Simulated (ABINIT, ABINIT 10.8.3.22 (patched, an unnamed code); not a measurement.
# KMgF3 (Pm-3m): bands and cutoff in G0W0 with ABINIT

Wanted: a converged G0W0 gap of KMgF3 (Pm-3m), or an estimate of the limit.

Calculated with ABINIT 10.8.3.22 (patched build); PBE and many-body steps on it, plane waves.

**1. The structure**

Symmetry: Pm-3m, No. 221, cubic system. Conventional cell: a = 3.986 Å, b = 3.986 Å, c = 3.986 Å, α = 90.00°, β = 90.00°, γ = 90.00°. Nearest to K lie 12 F at 2.82 Å. Nearest to Mg lie 6 F at 1.99 Å. Nearest to F lie 2 Mg at 1.99 Å and 4 K at 2.82 Å. Farther neighbours and most contacts between anions are not listed.

The cell and positions come from the Crystallography Open Database and are kept as given unless a step says otherwise.

**2. Empty states on the mesh, 2×2×2 mesh, 134 bands**

This step: ABINIT 10.8.3.22 (patched build); DFT, PBE, plane waves, norm-conserving pseudopotentials.

The sums over transitions need many empty states on a uniform mesh; this step solves for them.

The input, run.abi:

```
acell 3*1.0 Angstrom
rprim 
  3.985900000000 0.000000000000 0.000000000000
  0.000000000000 3.985900000000 0.000000000000
  0.000000000000 0.000000000000 3.985900000000
ntypat 3
znucl 19 12 9
natom 5
typat 1 2 3 3 3
xred 
  0.500000000000 0.500000000000 0.500000000000
  0.000000000000 0.000000000000 0.000000000000
  0.500000000000 0.000000000000 0.000000000000
  0.000000000000 0.500000000000 0.000000000000
  0.000000000000 0.000000000000 0.500000000000
pp_dirpath "pseudos"
pseudos "K.upf, Mg.upf, F.upf"
ecut 38
ngkpt 2 2 2
nshiftk 1
shiftk 0 0 0
kptopt 1
chksymbreak 0
iscf -2
irdden 1
istwfk *1
nband 134
nbdbuf 12
tolwfr 1e-09
nstep 60
prtvol 0
indata_prefix "in"
outdata_prefix "out"
tmpdata_prefix "tmp"
```

Launch:

```bash
> abinit run.abi > log
```

Numbers of over 12 decimals in the logs are rounded to 6 here.

What it wrote:

```text
.Version 10.8.3.22 of ABINIT. v10.8.2 released Aug 2026.

 Symmetries : space group Pm -3 m (#221); Bravais cP (primitive cubic)
[... echo of the input left out ...]
== DATASET  1 ==================================================================
-   mpi_nproc: 1, omp_nthreads: -1 (-1 if OMP is not activated)

--- !DatasetInfo
iteration_state: {dtset: 1, }
dimensions: {natom: 5, nkpt: 4, mband: 134, nsppol: 1, nspinor: 1, nspden: 1, mpw: 4801, }
cutoff_energies: {ecut:  38.0, pawecutdg:  -1.0, }
[...]
2.68626    2.73783    2.75186    2.80872    2.80872    2.86245    2.86245    2.86245
   2.86510    2.86510    2.86510    3.01706    3.01706    3.01706    3.04158    3.04265
   3.04266    3.07573    3.07576    3.07584    3.13209    3.13412
 prteigrs : prtvol=0 or 1, do not print more k-points.

== END DATASET(S) ==============================================================
================================================================================

 -outvars: echo values of variables after computation  --------
            nband         134
             nkpt           4
          spgroup         221
 [... the other variables as echoed above ...]

 Calculation completed.
```

Wall time 67 s (1 MPI rank of Arm Neoverse V2, shared host); peak memory 0.11 GiB.

This step gave:

| Item | Value |
| --- | --- |
| gap | 7.354 eV |
| k of the valence top | 0.5, 0.5, 0.5 |
| k of the conduction bottom | 0, 0, 0 |
| least direct gap | 7.679 eV |
| k points computed | 4 |
| lowest point of the top converged band, above the valence top | 75.4994 eV |

On this mesh the gap is 7.354 eV.

The density comes from a self-consistent run that is not shown.

**3. Screening, 2×2×2 mesh, 32 bands, screening to 62.6 eV**

The RPA dielectric matrix is built and inverted for each q.

This step: RPA screening on PBE, plane waves, norm-conserving pseudopotentials.

run.abi: that of step 2 with these lines changed.

```diff
@@ -23,10 +23,11 @@
 chksymbreak 0
-iscf -2
-irdden 1
 istwfk *1
-nband 134
-nbdbuf 12
-tolwfr 1e-09
-nstep 60
-prtvol 0
+occopt 1
+irdwfk 1
+optdriver 3
+nband 32
+ecuteps 2.3
+inclvkb 2
+awtr 1
+symchi 1
 indata_prefix "in"
```

Launch:

```bash
> abinit run.abi > log
```

What it wrote:

```text
.Version 10.8.3.22 of ABINIT. v10.8.2 released Aug 2026.

 Symmetries : space group Pm -3 m (#221); Bravais cP (primitive cubic)
[... echo of the input left out ...]
== DATASET  1 ==================================================================
-   mpi_nproc: 1, omp_nthreads: -1 (-1 if OMP is not activated)

--- !DatasetInfo
iteration_state: {dtset: 1, }
dimensions: {natom: 5, nkpt: 4, mband: 32, nsppol: 1, nspinor: 1, nspden: 1, mpw: 4801, }
cutoff_energies: {ecut:  38.0, pawecutdg:  -1.0, }
electrons: {nelect:   4.00000000E+01, charge:   0.00000000E+00, occopt:   1.00000000E+00, tsmear:   1.00000000E-02, }

 SCREENING: Calculation of the susceptibility and dielectric matrices

 Based on a program developped by R.W. Godby, V. Olevano, G. Onida, and L. Reining.
 Incorporated in ABINIT by V. Olevano, G.-M. Rignanese, and M. Torrent.
.Using double precision arithmetic ; gwpc =  8

[... cell and pseudopotentials left out ...]
--------------------------------------------------------------------------------

 ==== K-mesh for the wavefunctions ====
 Number of points in the irreducible wedge :     4
[... list of points left out ...]
 Together with 48 symmetry operations and time-reversal symmetry
 yields     8 points in the full Brillouin Zone.

 ==== Q-mesh for the screening function ====
 Number of points in the irreducible wedge :     4
[... list of points left out ...]
 Together with 48 symmetry operations and time-reversal symmetry
 yields     8 points in the full Brillouin Zone.

 setmesh: FFT mesh size selected  =    25x   25x   25
          total number of points  =        15625

 vcoul_init : cutoff-mode = AUXILIARY_FUNCTION
 q-points for optical limit:   1
     1)      0.000010    0.000020    0.000030

- screening: taking advantage of time-reversal symmetry
- Maximum band index for partially occupied states nbvw = 20
- Remaining bands to be divided among processors   nbcw = 12
- Number of bands treated by each node ~12

 Number of electrons calculated from density =   40.0000; Expected =   40.0000
 average of density, n =  0.093602
 r_s =    1.3663
 omega_plasma =   29.5119 [eV]

 calculating chi0 at frequencies [eV] :
  1    0.000000E+00    0.000000E+00
  2    0.000000E+00    2.951194E+01

--------------------------------------------------------------------------------
  q-point number  1        q = ( 0.000000, 0.000000, 0.000000) [r.l.u.]
--------------------------------------------------------------------------------
[... chi0 elements left out ...]
 For q-point:  0.000010 0.000020 0.000030
  dielectric constant =   1.8471
  dielectric constant without local fields =   1.9351

  Average fulfillment of the sum rule on Im[epsilon] for q-point    1 :     12.13  [%]
[... wings left out ...]
  q-point number  2        q = ( 0.500000, 0.000000, 0.000000) [r.l.u.]
--------------------------------------------------------------------------------
[... chi0 elements left out ...]
  Average fulfillment of the sum rule on Im[epsilon] for q-point    2 :     18.35  [%]

 [... 2 further q-points ...]
```

Run time: 5.2 s. Hardware: 1 MPI rank; peak memory 0.2 GiB.

Numbers from this step:

| Item | Value |
| --- | --- |
| ε∞ with local fields, on this mesh, along the program's q direction | 1.847 |
| the same without local fields | 1.935 |
| plasma frequency | 29.51 eV |
| plane waves in the screening matrix | 81 |

Local fields lower ε∞ by 5 %. On a Γ-centred mesh this coarse the value itself is usually too large, while a short band sum pulls it down.

**4. 32 bands, 62.6 eV**

The self-energy is evaluated for the states that the input lists, and the levels follow from it, in one-shot runs by the linearised quasiparticle equation.

This step: G0W0 on PBE, plane waves, norm-conserving pseudopotentials.

run.abi: that of step 3 with these lines changed.

```diff
@@ -26,8 +26,17 @@
 irdwfk 1
-optdriver 3
+optdriver 4
 nband 32
+gwcalctyp 0
+ecutsigx 38
+symsigma 1
+nkptgw 2
+kptgw 
+  0.5000000000 0.5000000000 0.5000000000
+  0.0000000000 0.0000000000 0.0000000000
+bdgw 
+  18 23
+  18 23
 ecuteps 2.3
-inclvkb 2
-awtr 1
-symchi 1
+irdscr 1
+ppmodel 1
 indata_prefix "in"
```

Launch:

```bash
> abinit run.abi > log
```

What it wrote:

```text
.Version 10.8.3.22 of ABINIT. v10.8.2 released Aug 2026.

 Symmetries : space group Pm -3 m (#221); Bravais cP (primitive cubic)
[... echo of the input left out ...]
== DATASET  1 ==================================================================
-   mpi_nproc: 1, omp_nthreads: -1 (-1 if OMP is not activated)

--- !DatasetInfo
iteration_state: {dtset: 1, }
dimensions: {natom: 5, nkpt: 4, mband: 32, nsppol: 1, nspinor: 1, nspden: 1, mpw: 4801, }
cutoff_energies: {ecut:  38.0, pawecutdg:  -1.0, }
electrons: {nelect:   4.00000000E+01, charge:   0.00000000E+00, occopt:   1.00000000E+00, tsmear:   1.00000000E-02, }

 SIGMA: Calculation of the GW corrections

 Based on a program developped by R.W. Godby, V. Olevano, G. Onida, and L. Reining.
 Incorporated in ABINIT by V. Olevano, G.-M. Rignanese, and M. Torrent.
.Using double precision arithmetic ; gwpc =  8

[... cell and pseudopotentials left out ...]
--------------------------------------------------------------------------------

 ==== K-mesh for the wavefunctions ====
 Number of points in the irreducible wedge :     4
[... list of points left out ...]
 Together with 48 symmetry operations and time-reversal symmetry
 yields     8 points in the full Brillouin Zone.

 ==== Q-mesh for screening function ====
 Number of points in the irreducible wedge :     4
[... list of points left out ...]
 Together with 48 symmetry operations and time-reversal symmetry
 yields     8 points in the full Brillouin Zone.

 vcoul_init : cutoff-mode = AUXILIARY_FUNCTION
 q-points for optical limit:   1
     1)      0.000010    0.000020    0.000030
 setmesh: FFT mesh size selected  =    45x   45x   45
          total number of points  =        91125

 Number of electrons calculated from density =   40.0000; Expected =   40.0000
 average of density, n =  0.093602
 r_s =    1.3663
 omega_plasma =   29.5119 [eV]

 === KS Band Gaps ===
  >>>> For spin  1
   Minimum direct gap =   7.6793 [eV], located at k-point      :   0.0000  0.0000  0.0000
   Fundamental gap    =   7.3534 [eV], Top of valence bands at :   0.5000  0.5000  0.5000
                                       Bottom of conduction at :   0.0000  0.0000  0.0000
 SIGMA fundamental parameters:
 PLASMON POLE MODEL  1
 number of plane-waves for SigmaX                 4801
 number of plane-waves for SigmaC and W             81
 number of plane-waves for wavefunctions          4801
 number of bands                                    32
 number of independent spin polarizations            1
 number of spinorial components                      1
 number of k-points in IBZ                           4
 number of q-points in IBZ                           4
 number of symmetry operations                      48
 number of k-points in BZ                            8
 number of q-points in BZ                            8
 number of frequencies for dSigma/dE                 9
 frequency step for dSigma/dE [eV]                0.25
 number of omega for Sigma on real axis              0
 max omega for Sigma on real axis  [eV]           0.00
 zcut for avoiding poles [eV]                     0.10

 EPSILON^-1 parameters (SCR file):
 dimension of the eps^-1 matrix on file             81
 dimension of the eps^-1 matrix used                81
 number of plane-waves for wavefunctions          4801
 number of bands                                    32
 number of q-points in IBZ                           4
 number of frequencies                               2
 number of real frequencies                          1
 number of imag frequencies                          1

 matrix elements of self-energy operator (all in [eV])

 Perturbative Calculation

--- !SelfEnergy_ee
iteration_state: {dtset: 1, }
kpoint     : [   0.500,    0.500,    0.500, ]
spin       : 1
KS_gap     :   10.483
QP_gap     :   16.542
Delta_QP_KS:    6.059
data: !SigmaeeData |
     Band     E0 <VxcDFT>   SigX SigC(E0)      Z dSigC/dE  Sig(E)    E-E0       E
       18   0.825 -22.989 -30.354   4.401   0.827  -0.209 -25.441  -2.452  -1.627
       19   0.825 -22.989 -30.354   4.401   0.827  -0.209 -25.441  -2.452  -1.627
       20   0.825 -22.989 -30.354   4.401   0.827  -0.209 -25.441  -2.452  -1.627
       21  11.308 -11.314  -5.632  -1.719   0.910  -0.099  -7.707   3.607  14.915
       22  11.308 -11.314  -5.632  -1.719   0.910  -0.099  -7.707   3.607  14.915
       23  11.308 -11.314  -5.632  -1.719   0.910  -0.099  -7.707   3.607  14.915

--- !SelfEnergy_ee
iteration_state: {dtset: 1, }
kpoint     : [   0.000,    0.000,    0.000, ]
spin       : 1
KS_gap     :    7.679
QP_gap     :   12.657
Delta_QP_KS:    4.977
data: !SigmaeeData |
     Band     E0 <VxcDFT>   SigX SigC(E0)      Z dSigC/dE  Sig(E)    E-E0       E
[...]
21   8.179 -10.716  -6.020  -1.911   0.909  -0.100  -8.184   2.533  10.711
       22  10.942 -10.106  -4.678  -1.696   0.911  -0.097  -6.704   3.402  14.344
       23  10.942 -10.106  -4.678  -1.696   0.911  -0.097  -6.704   3.402  14.344

== END DATASET(S) ==============================================================
================================================================================

 -outvars: echo values of variables after computation  --------
           etotal      0.0000000000E+00
            nband          32
             nkpt           4
          spgroup         221
 [... the other variables as echoed above ...]

 Calculation completed.
```

Run time: 3.9 s. Hardware: 1 MPI rank; peak memory 0.25 GiB.

Numbers from this step:

- G0W0 gap on the points computed: 12.34 eV
- starting gap on the mesh: 7.354 eV
- k of the valence top: 0.5, 0.5, 0.5
- k of the conduction bottom: 0, 0, 0
- Z at the valence top: 0.827
- Z at the conduction bottom: 0.909
- least direct G0W0 gap on the computed points: 12.66 eV

The gap on the mesh goes from 7.35 eV to 12.34 eV, a correction of +4.98 eV.

**5. Screening, 2×2×2 mesh, 61 bands, screening to 114.3 eV**

This step: RPA screening on PBE, plane waves, norm-conserving pseudopotentials.

run.abi: that of step 4 with these lines changed.

```diff
@@ -26,17 +26,8 @@
 irdwfk 1
-optdriver 4
-nband 32
-gwcalctyp 0
-ecutsigx 38
-symsigma 1
-nkptgw 2
-kptgw 
-  0.5000000000 0.5000000000 0.5000000000
-  0.0000000000 0.0000000000 0.0000000000
-bdgw 
-  18 23
-  18 23
-ecuteps 2.3
-irdscr 1
-ppmodel 1
+optdriver 3
+nband 61
+ecuteps 4.2
+inclvkb 2
+awtr 1
+symchi 1
 indata_prefix "in"
```

Launch:

```bash
> abinit run.abi > log
```

What it wrote:

```text
.Version 10.8.3.22 of ABINIT. v10.8.2 released Aug 2026.

 Symmetries : space group Pm -3 m (#221); Bravais cP (primitive cubic)
[... echo of the input left out ...]
== DATASET  1 ==================================================================
-   mpi_nproc: 1, omp_nthreads: -1 (-1 if OMP is not activated)

--- !DatasetInfo
iteration_state: {dtset: 1, }
dimensions: {natom: 5, nkpt: 4, mband: 61, nsppol: 1, nspinor: 1, nspden: 1, mpw: 4801, }
cutoff_energies: {ecut:  38.0, pawecutdg:  -1.0, }
electrons: {nelect:   4.00000000E+01, charge:   0.00000000E+00, occopt:   1.00000000E+00, tsmear:   1.00000000E-02, }

 SCREENING: Calculation of the susceptibility and dielectric matrices

 Based on a program developped by R.W. Godby, V. Olevano, G. Onida, and L. Reining.
 Incorporated in ABINIT by V. Olevano, G.-M. Rignanese, and M. Torrent.
.Using double precision arithmetic ; gwpc =  8

[... cell and pseudopotentials left out ...]
--------------------------------------------------------------------------------

 ==== K-mesh for the wavefunctions ====
 Number of points in the irreducible wedge :     4
[... list of points left out ...]
 Together with 48 symmetry operations and time-reversal symmetry
 yields     8 points in the full Brillouin Zone.

 ==== Q-mesh for the screening function ====
 Number of points in the irreducible wedge :     4
[... list of points left out ...]
 Together with 48 symmetry operations and time-reversal symmetry
 yields     8 points in the full Brillouin Zone.

 setmesh: FFT mesh size selected  =    27x   27x   27
          total number of points  =        19683

 vcoul_init : cutoff-mode = AUXILIARY_FUNCTION
 q-points for optical limit:   1
     1)      0.000010    0.000020    0.000030

- screening: taking advantage of time-reversal symmetry
- Maximum band index for partially occupied states nbvw = 20
- Remaining bands to be divided among processors   nbcw = 41
- Number of bands treated by each node ~41

 Number of electrons calculated from density =   40.0000; Expected =   40.0000
 average of density, n =  0.093602
 r_s =    1.3663
 omega_plasma =   29.5119 [eV]

 calculating chi0 at frequencies [eV] :
  1    0.000000E+00    0.000000E+00
  2    0.000000E+00    2.951194E+01

--------------------------------------------------------------------------------
  q-point number  1        q = ( 0.000000, 0.000000, 0.000000) [r.l.u.]
--------------------------------------------------------------------------------
[... chi0 elements left out ...]
 For q-point:  0.000010 0.000020 0.000030
  dielectric constant =   2.0149
  dielectric constant without local fields =   2.1493

  Average fulfillment of the sum rule on Im[epsilon] for q-point    1 :     30.43  [%]
[... wings left out ...]
  q-point number  2        q = ( 0.500000, 0.000000, 0.000000) [r.l.u.]
--------------------------------------------------------------------------------
[... chi0 elements left out ...]
  Average fulfillment of the sum rule on Im[epsilon] for q-point    2 :     38.22  [%]

 [... 2 further q-points ...]
```

Elapsed: 14 s, on 1 MPI rank; peak memory 0.21 GiB.

This step gave:

* ε∞ with local fields, on this mesh, along the program's q direction: 2.015
* the same without local fields: 2.149
* plasma frequency: 29.51 eV
* plane waves in the screening matrix: 179

(Continued in part 2 of 2.)

[Paths, hosts, dates, memory and timing lines, banners, echoed tables and standing remarks are left out of the program output.]

[Logs are printed without paths, hosts, clocks, repeated set-up lines and the standing remarks that a program may print on its own settings, such as how far it seeks lower states.]

[Runs of the session that timed out or met a known fault of the program may be left out.]

[Hosts, paths, dates, database ids (printed as entryN), source tags and the programs' standing remarks are cut or masked in the printed files.]

[G0W0 gaps are taken among the corrected bands and points alone; a level outside them can change the order at an edge.]

[Where the unnamed code stands beside ABINIT at settings called matched, ABINIT's density can come from a denser mesh and the files from another edition; pairs whose starting gaps differed by over 0.03 eV were left out, so agreement reads better than it is.]
